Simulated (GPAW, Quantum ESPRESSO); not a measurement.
# Core-hole calculation of the B K edge in MgB2 (P6/mmm)

Do two independent programs agree on the B K edge of MgB2 (P6/mmm)? The same cell and functional are run with XSpectra and with GPAW.

Calculated with Quantum ESPRESSO 7.5; core-hole supercells, plane-wave PAW PBE (first program; GPAW 26.7.0 follows as the second).

An experiment to compare with: “Measuring the Hole State Anisotropy in MgB2 by Electron Energy-Loss Spectroscopy” (2002, arxiv:cond-mat/0211295). The boron K-edge near-edge structure of individual grains in polycrystalline MgB2 was measured by electron energy-loss spectroscopy in two crystal orientations. The spectra were separated into polarised components and compared with multiple-scattering and density functional calculations to distinguish the in-plane and out-of-plane boron p hole states. It reports B K-edge features by EELS, polarised components separated from two orientations on single grains in polycrystalline bulk; the values are set beside the results at the end.

### 1. Set-up

It takes space group P6/mmm (No. 191, hexagonal). The conventional cell has a = 3.085 Å, b = 3.085 Å, c = 3.523 Å, α = 90.00°, β = 90.00°, γ = 120.00°. Nearest to Mg lie 12 B at 2.51 Å. Nearest to B lie 3 B at 1.78 Å and 6 Mg at 2.51 Å. Farther neighbours are not listed.

### 2. Ground state of the crystal (Quantum ESPRESSO)

A plain self-consistent run shows whether there is a gap, which decides the set-up of the core-hole run.

File scf.in:

```
&control
   calculation='scf', prefix='x', pseudo_dir='../pp', outdir='tmp', tprnfor=.true.
/
&system
   ibrav=0, nat=3, ntyp=3, nbnd=12
   ecutwfc=58, ecutrho=430
   occupations='smearing', smearing='mv', degauss=0.015
/
&electrons
   conv_thr=3.0e-08, electron_maxstep=120
   mixing_beta=0.5
/
ATOMIC_SPECIES
Mg 1.0 Mg.pbe-spnl-kjpaw.UPF
B3 1.0 B.pbe-n-kjpaw.UPF
B 1.0 B.pbe-n-kjpaw.UPF
CELL_PARAMETERS angstrom
  3.08500000 0.00000000 0.00000000
  -1.54250000 2.67168837 0.00000000
  0.00000000 0.00000000 3.52300000
ATOMIC_POSITIONS crystal
Mg   0.00000000 0.00000000 0.00000000
B3   0.66666667 0.33333333 0.50000000
B    0.33333333 0.66666667 0.50000000
K_POINTS automatic
10 10 8 0 0 0
```

File Mg.pbe-spnl-kjpaw.ld1.in:

```
&input
   title='Mg', zed=12., rel=1, iswitch=3, dft='PBE',
   config='[Ne] 3s2.0 3p0 3d-1'
/
&inputp
   file_pseudopw='Mg.pbe-spnl-kjpaw.UPF', author='',
   lpaw=.true.,
   pseudotype=3,
   lloc=2,
   which_augfun='PSQ',
   rmatch_augfun_nc=.true.,
   nlcc=.true.,
   new_core_ps=.true.,
   rcore=0.5,
   tm=.true.,
   lgipaw_reconstruction=.true., use_paw_as_gipaw=.true.
/
5
2S  1  0  2.00  0.00  0.70  1.40  0.0
3S  2  0  2.00  0.00  0.70  1.40  0.0
2P  2  1  6.00  0.00  0.90  1.30  0.0
2P  2  1  0.00 -3.05  0.90  1.30  0.0
3D  3  2  0.00  1.00  1.20  1.20  0.0
```

File B.pbe-n-kjpaw.ld1.in:

```
&input
   title='B', zed=5., rel=1, iswitch=3, dft='PBE',
   config='[He] 2s2 2p1'
/
&inputp
   file_pseudopw='B.pbe-n-kjpaw.UPF', author='',
   lpaw=.true.,
   pseudotype=3,
   lloc=-1,
   rcloc=1.2,
   which_augfun='PSQ',
   rmatch_augfun_nc=.true.,
   nlcc=.true.,
   new_core_ps=.true.,
   rcore=0.9,
   tm=.true.,
   lgipaw_reconstruction=.true., use_paw_as_gipaw=.true.
/
4
2S  1  0  2.00  0.00  1.00  1.20  0.0
2S  1  0  0.00  3.00  1.00  1.20  0.0
2P  2  1  1.00  0.00  1.00  1.40  0.0
2P  2  1  0.00  1.50  1.00  1.40  0.0
```

The run is started by

```
OMP_NUM_THREADS=1 mpirun --oversubscribe --bind-to none -np 4 pw.x -nk 4 -in scf.in > scf.out
```

What it wrote:

```text
     [... banner and references ...]
using ibrav=0 with symmetry is DISCOURAGED, use correct ibrav instead

     G-vector sticks info
     --------------------

     Using Slab Decomposition

     bravais-lattice index     =            0
     lattice parameter (alat)  =       5.8298  a.u.
     unit-cell volume          =     195.9522 (a.u.)^3
     number of atoms/cell      =            3
     number of atomic types    =            3
     number of electrons       =        16.00
     number of Kohn-Sham states=           12
     kinetic-energy cutoff     =      58.0000  Ry
     charge density cutoff     =     430.0000  Ry
     scf convergence threshold =      3.0E-08
     mixing beta               =       0.5000
     number of iterations used =            8  plain     mixing
     Exchange-correlation= SLA  PW   PBX  PBC
                           (   1   4   3   4   0   0   0)

     celldm(1)=   5.829805  celldm(2)=   0.000000  celldm(3)=   0.000000
     celldm(4)=   0.000000  celldm(5)=   0.000000  celldm(6)=   0.000000

     crystal axes: (cart. coord. in units of alat)
               a(1) = (   1.000000   0.000000   0.000000 )
               a(2) = (  -0.500000   0.866025   0.000000 )
               a(3) = (   0.000000   0.000000   1.141977 )

     reciprocal axes: (cart. coord. in units 2 pi/alat)
               b(1) = (  1.000000  0.577350 -0.000000 )
               b(2) = (  0.000000  1.154701  0.000000 )
               b(3) = (  0.000000 -0.000000  0.875674 )

     PseudoPot. #1 for Mg:     Pseudo is Projector augmented-wave + core cor, Zval = 10.0

     ../pp/B.pbe-n-kjpaw.UPF
     Pseudo is Projector augmented-wave + core cor, Zval =  3.0
     Shape of augmentation charge: PSQ
     Using radial grid of 1059 points,  4 beta functions with:
                l(1) =   0
                l(2) =   0
                l(3) =   1
                l(4) =   1
     Q(r) pseudized with 0 coefficients

     ../pp/B.pbe-n-kjpaw.UPF
     Pseudo is Projector augmented-wave + core cor, Zval =  3.0
     Shape of augmentation charge: PSQ
     Using radial grid of 1059 points,  4 beta functions with:
                l(1) =   0
                l(2) =   0
                l(3) =   1
                l(4) =   1
     Q(r) pseudized with 0 coefficients

     atomic species   valence    mass     pseudopotential
     Mg               10.00     1.00000     Mg( 1.00)
     B3                3.00     1.00000     B ( 1.00)
     B                 3.00     1.00000     B ( 1.00)

     12 Sym. Ops. (no inversion) found

   Cartesian axes

     site n.     atom                  positions (alat units)
         1        Mg     tau(   1) = (   0.0000000   0.0000000   0.0000000  )
         2        B3     tau(   2) = (   0.5000000   0.2886751   0.5709887  )
         3        B      tau(   3) = (  -0.0000000   0.5773503   0.5709887  )

     number of k points=    70  Marzari-Vanderbilt smearing, width (Ry)=  0.0150
                       cart. coord. in units 2pi/alat
        k(    1) = (   0.0000000   0.0000000   0.0000000), wk =   0.0025000
        k(    2) = (   0.0000000   0.0000000   0.1094593), wk =   0.0050000
        k(    3) = (   0.0000000   0.0000000   0.2189185), wk =   0.0050000
        k(    4) = (   0.0000000   0.0000000   0.3283778), wk =   0.0050000
        k(    5) = (   0.0000000   0.0000000  -0.4378371), wk =   0.0025000
[...]
k(   68) = (   0.3000000   0.5196152   0.2189185), wk =   0.0300000
        k(   69) = (   0.3000000   0.5196152   0.3283778), wk =   0.0300000
        k(   70) = (   0.3000000   0.5196152  -0.4378371), wk =   0.0150000

     Dense  grid:    29509 G-vectors     FFT dimensions: (  40,  40,  45)

     Smooth grid:    11775 G-vectors     FFT dimensions: (  30,  30,  36)

     Initial potential from superposition of free atoms

     starting charge      15.9985, renormalised to      16.0000
[...]
ethr =  3.31E-07,  avg # of iterations =  2.3

     total energy              =    -164.34294563 Ry
     estimated scf accuracy    <       0.00002742 Ry

     iteration #  6     ecut=    58.00 Ry     beta= 0.50
     Davidson diagonalization with overlap
     ethr =  1.71E-07,  avg # of iterations =  2.0

     total energy              =    -164.34295022 Ry
     estimated scf accuracy    <       0.00000021 Ry

     iteration #  7     ecut=    58.00 Ry     beta= 0.50
     Davidson diagonalization with overlap
     ethr =  1.32E-09,  avg # of iterations =  4.0

     total energy              =    -164.34295027 Ry
     estimated scf accuracy    <       0.00000010 Ry

     iteration #  8     ecut=    58.00 Ry     beta= 0.50
     Davidson diagonalization with overlap
     ethr =  6.55E-10,  avg # of iterations =  2.0

     End of self-consistent calculation

          k = 0.0000 0.0000 0.0000 (  1463 PWs)   bands (ev):

   -66.1842 -32.9212 -32.9212 -32.9079  -3.4137   6.0671   9.3620   9.3620
    10.6560  15.3127  15.3127  17.0720

          k = 0.0000 0.0000 0.1095 (  1456 PWs)   bands (ev):

   -66.1841 -32.9211 -32.9211 -32.9089  -3.2793   5.1008   9.4132   9.4132
    11.9383  15.3576  15.3576  17.0517

          k = 0.0000 0.0000 0.2189 (  1456 PWs)   bands (ev):

   -66.1840 -32.9209 -32.9209 -32.9116  -2.9030   3.4856   9.5416   9.5416
    14.4905  15.4715  15.4715  17.0027

          k = 0.0000 0.0000 0.3284 (  1450 PWs)   bands (ev):

   -66.1839 -32.9207 -32.9207 -32.9142  -2.4044   2.1443   9.6779   9.6779
    15.5943  15.5943  16.9533  17.2952

          k = 0.0000 0.0000-0.4378 (  1468 PWs)   bands (ev):

   -66.1839 -32.9207 -32.9207 -32.9154  -2.1282   1.5779   9.7369   9.7369
    15.6483  15.6483  16.9328  18.8382

          k = 0.0000 0.1155 0.0000 (  1451 PWs)   bands (ev):

[...]
k = 0.0000 0.1155-0.4378 (  1456 PWs)   bands (ev):

[...]
k = 0.0000 0.2309-0.4378 (  1464 PWs)   bands (ev):

[...]
k = 0.0000 0.3464-0.4378 (  1458 PWs)   bands (ev):

[...]
k = 0.0000 0.4619-0.4378 (  1468 PWs)   bands (ev):

[...]
k = 0.0000-0.5774 0.0000 (  1472 PWs)   bands (ev):

[...]
k = 0.0000-0.5774 0.1095 (  1462 PWs)   bands (ev):

[...]
k = 0.0000-0.5774 0.2189 (  1456 PWs)   bands (ev):

[...]
k = 0.0000-0.5774 0.3284 (  1462 PWs)   bands (ev):

[...]
k = 0.0000-0.5774-0.4378 (  1476 PWs)   bands (ev):

[...]
k = 0.2000 0.4619-0.4378 (  1472 PWs)   bands (ev):

[...]
k = 0.2000 0.5774-0.4378 (  1470 PWs)   bands (ev):

[...]
k = 0.3000 0.5196 0.1095 (  1467 PWs)   bands (ev):

[...]
k = 0.3000 0.5196 0.2189 (  1467 PWs)   bands (ev):

   -66.1804 -32.9514 -32.9440 -32.9048   1.4004   2.6587   3.7737   7.8770
     9.2177  14.3801  17.9901  18.4858

          k = 0.3000 0.5196 0.3284 (  1463 PWs)   bands (ev):

   -66.1803 -32.9512 -32.9438 -32.9071   1.7573   2.9869   4.0197   6.7364
     8.1098  13.2090  19.5247  19.8668

          k = 0.3000 0.5196-0.4378 (  1474 PWs)   bands (ev):

   -66.1803 -32.9511 -32.9437 -32.9082   1.9385   3.1510   4.1323   6.2812
     7.6759  12.7849  19.7595  20.2561

     the Fermi energy is     9.0461 ev

!    total energy              =    -164.34295029 Ry
     total all-electron energy =      -500.091914 Ry
     estimated scf accuracy    <          1.8E-09 Ry
     smearing contrib. (-TS)   =      -0.00025551 Ry
     internal energy E=F+TS    =    -164.34269478 Ry

     The total energy is F=E-TS. E is the sum of the following terms:
     one-electron contribution =     -90.09389343 Ry
     hartree contribution      =      48.53526546 Ry
     xc contribution           =     -23.53949329 Ry
     ewald contribution        =     -73.85592402 Ry
     one-center paw contrib.   =     -25.38864949 Ry

     convergence has been achieved in   8 iterations

     Forces acting on atoms (cartesian axes, Ry/au):

     atom    1 type  1   force =     0.00000000   -0.00000000    0.00000000
     atom    2 type  2   force =    -0.00000000   -0.00000000    0.00000000
     atom    3 type  3   force =     0.00000000    0.00000000    0.00000000

     Total force =     0.000000     Total SCF correction =     0.000000

     XML data file, charge density, pseudopotentials, collected wavefunctions

=------------------------------------------------------------------------------=
   JOB DONE.
=------------------------------------------------------------------------------=
```

It took 5.2 s on 4 MPI ranks of Intel Xeon 6975P-C (Granite Rapids), shared host; peak memory 0.07 GiB.

Absorbing atoms carry a label of their own (element plus a letter or digit), as the spectrum program needs them as separate species.

The mesh shows no gap, so the system is treated as a metal and the core electron is put at the Fermi level (neutral cell).

### 3. Spectrum without a core hole, B atom 2 (Quantum ESPRESSO)

Without a hole the spectrum is the empty density of states of the right symmetry on the absorber, weighted by matrix elements. It needs only the small cell and serves as the baseline.

The absorber has 3 B at 1.78 Å (trigonal planar, site symmetry -6m2).

File xspectra.in:

```
&input_xspectra
   calculation='xanes_dipole', edge='K'
   prefix='x', outdir='tmp', xiabs=2, xe0=9.0461
   xonly_plot=.false., x_save_file='xanes.sav'
   xniter=3000, xcheck_conv=20, xerror=0.005
   xcoordcrys=.false., xepsilon(1)=1, xepsilon(2)=0, xepsilon(3)=0
/
&plot
   xnepoint=413, xemin=-10, xemax=45, terminator=.true., cut_occ_states=.true.
   xgamma=0.4
/
&pseudos
   filecore='../B.wfc'
/
&cut_occ
   cut_desmooth=0.1, cut_stepl=0.05, cut_stepu=0.05, cut_ierror=1e-5
/
11 11 8 0 0 0
```

The run is started by

```
OMP_NUM_THREADS=1 mpirun --oversubscribe --bind-to none -np 4 xspectra.x -nk 4 -in xspectra.in > xspectra.out
```

What it wrote:

```text
     [... banner and references ...]
Reading input_file

     calculation: xanes_dipole

     xepsilon  [cartesian coordinates]:   1.000000   0.000000   0.000000

     xonly_plot: FALSE
        => complete calculation: Lanczos + spectrum plot

     filecore (core-wavefunction file): ../B.wfc

     main plot parameters:
        cut_occ_states: TRUE
        gamma_mode:  constant
        -> using xgamma [eV]:  0.40
        xemin [eV]: -10.00
        xemax [eV]:  45.00
        xnepoint:  413
        xe0 [eV]:   9.046100 (energy zero read in input file)

[...]
Results of STEP 1 successfully written in x_save_file
     x_save_file name:
     ->  xanes.sav
     x_save_file version:  2

     ... End STEP 1 ...

     ... Begin STEP 2 ...

     The spectrum is calculated using the following parameters:
        xe0 [eV]:    9.0461
        the occupied states are elimintate from the spectrum
        xemin [eV]: -10.00
        xemax [eV]:  45.00
        xnepoint:  413
        constant broadening parameter [eV]:    0.400
        Core level energy [eV]:  -188.0
         (from electron binding energy of neutral atoms in X-ray data booklet)

     Cross-section successfully written in xanes.dat

     ... End STEP 2 ...

                                END JOB XSpectra
```

Wall time 63 s (4 MPI ranks); peak memory 0.11 GiB; 4.1 min of CPU time.

The B K spectrum, B atom 2, no core hole (energy from the energy zero of the input (xe0, at the border of filled and empty states); intensity scaled to a mean of 1 over the first 20 eV; the points at xe0, where the cut of filled states can leave a spike, are interpolated; polarised curves are means over the symmetry-equivalent atoms):

```
E (eV)  isotropic  ε ⊥ c  ε ∥ c
  -2.0       0.03   0.03   0.05
  -1.5       0.05   0.03   0.07
  -1.0       0.07   0.05   0.10
  -0.5       0.12   0.10   0.17
   0.0       0.30   0.23   0.45
   0.5       0.41   0.26   0.72
   1.0       0.30   0.13   0.65
   1.5       0.28   0.09   0.68
   2.0       0.36   0.09   0.89
   2.5       0.33   0.09   0.79
   3.0       0.39   0.11   0.94
   3.5       0.39   0.14   0.90
   4.0       0.39   0.17   0.84
   4.5       0.42   0.22   0.83
   5.0       0.50   0.31   0.86
   5.5       0.63   0.47   0.93
   6.0       0.80   0.73   0.95
   6.5       0.94   0.93   0.96
   7.0       0.99   0.92   1.11
   7.5       0.92   0.83   1.09
   8.0       1.01   0.94   1.15
   8.5       1.06   0.96   1.24
   9.0       1.02   0.93   1.20
   9.5       0.94   0.80   1.23
  10.0       1.00   0.89   1.23
  10.5       1.16   1.11   1.26
  11.0       1.23   1.13   1.44
  11.5       1.13   0.97   1.44
  12.0       1.08   0.95   1.35
  12.5       1.25   1.15   1.45
  13.0       1.43   1.39   1.49
  13.5       1.39   1.31   1.55
  14.0       1.19   1.31   0.97
  14.5       1.31   1.60   0.74
  15.0       1.42   1.80   0.67
  15.5       1.46   1.74   0.89
  16.0       1.63   1.86   1.17
  16.5       1.99   2.46   1.06
  17.0       1.92   2.48   0.79
  17.5       1.85   2.44   0.66
  18.0       1.81   2.38   0.68
  18.5       1.37   1.73   0.64
  19.0       1.07   1.30   0.59
  19.5       0.76   0.81   0.65
  20.0       0.78   0.74   0.86
  20.5       0.88   0.80   1.03
  21.0       0.96   0.79   1.30
  21.5       1.03   0.81   1.48
  22.0       1.13   0.85   1.69
  22.5       1.13   0.85   1.69
  23.0       1.09   0.83   1.62
  23.5       0.91   0.68   1.37
  24.0       0.91   0.74   1.23
  24.5       0.69   0.63   0.80
  25.0       0.60   0.62   0.55
  25.5       0.47   0.51   0.39
  26.0       0.45   0.50   0.35
  26.5       0.44   0.48   0.35
  27.0       0.45   0.49   0.38
  27.5       0.44   0.46   0.41
  28.0       0.52   0.54   0.49
  28.5       0.62   0.67   0.53
  29.0       0.65   0.74   0.48
  29.5       0.63   0.73   0.44
  30.0       0.79   0.92   0.53
  30.5       0.90   1.06   0.58
  31.0       0.77   0.89   0.53
  31.5       0.59   0.65   0.48
  32.0       0.57   0.60   0.52
```

Main maxima below 24 eV (height): 0.4 eV (0.42), 8.6 eV (1.06), 10.8 eV (1.25), 13.2 eV (1.46), 16.7 eV (2.04), 17.8 eV (1.88) and 22.2 eV (1.15). A K edge sees empty p states on the absorber.

### 4. Another broadening

The final state's lifetime shortens with energy, so measured features broaden above the edge; the saved Lanczos coefficients are redrawn with a width that grows.

File xspectra_plot.in:

```
&input_xspectra
   calculation='xanes_dipole', edge='K'
   prefix='x', outdir='tmp', xiabs=2, xe0=9.0461
   xonly_plot=.true., x_save_file='xanes.sav'
   xniter=3000, xcheck_conv=20, xerror=0.005
   xcoordcrys=.false., xepsilon(1)=1, xepsilon(2)=0, xepsilon(3)=0
/
&plot
   xnepoint=413, xemin=-10, xemax=45, terminator=.true., cut_occ_states=.true.
   gamma_mode='variable', gamma_energy(1)=4, gamma_energy(2)=25, gamma_value(1)=0.3, gamma_value(2)=2.5
/
&pseudos
   filecore='../B.wfc'
/
&cut_occ
   cut_desmooth=0.1, cut_stepl=0.05, cut_stepu=0.05, cut_ierror=1e-5
/
11 11 8 0 0 0
```

The run is started by

```
OMP_NUM_THREADS=1 xspectra.x -in xspectra_plot.in > xspectra_plot.out
```

What it wrote:

```text
     [... banner and references ...]
Reading input_file
     -------------------------------------------------------------------------

     calculation: xanes_dipole

     xonly_plot: TRUE
        => only the spectrum plot

     main plot parameters:
        cut_occ_states: TRUE
        gamma_mode:  variable
        -> first, constant up to point ( 4.00, 0.30) [eV]
        -> then, linear up to point (25.00, 2.50) [eV]
        -> finally, constant up to xemax
        xemin [eV]: -10.00
        xemax [eV]:  45.00
        xnepoint:  413
[...]
xemin [eV]: -10.00
        xemax [eV]:  45.00
        xnepoint:  413
        energy-dependent broadening parameter:
         -> first, constant up to point ( 4.00, 0.30) [eV]
         -> then, linear up to point (25.00, 2.50) [eV]
         -> finally, constant up to xemax
        Core level energy [eV]:  -188.0
         (from electron binding energy of neutral atoms in X-ray data booklet)

     Cross-section successfully written in xanes.dat

     -------------------------------------------------------------------------
                                END JOB XSpectra
     -------------------------------------------------------------------------
[key lines of the parts left out:]
Fermi level [eV]:   9.3620
```

Elapsed: 17 s, on 1 MPI rank; peak memory 0.1 GiB.

With a Lorentzian half width 0.3 eV up to 4 eV, rising linearly to 2.5 eV at 25 eV, the maxima are 0.4 eV (0.51), 2.0 eV (0.41), 3.2 eV (0.44) and 16.7 eV (1.56).

(Continued in part 2 of 5.)

[Banner, clock and machine lines of the logs are left out without a mark of their own.]

[Logs are printed without paths, hosts, clocks, repeated set-up lines and the standing remarks that a program may print on its own settings, such as how far it seeks lower states.]

[Hosts, paths, dates, database ids (printed as entryN), source tags and the programs' standing remarks are cut or masked in the printed files.]

[Lists of maxima count a maximum above −3 eV only where it reaches 4 % of the highest in the window and stands out from its surroundings by 2 % of it (1.5 % where it reaches 55 %); shoulders and weaker maxima are passed over, and of the rest the first, up to two pre-edge ones and the few strongest are named.]
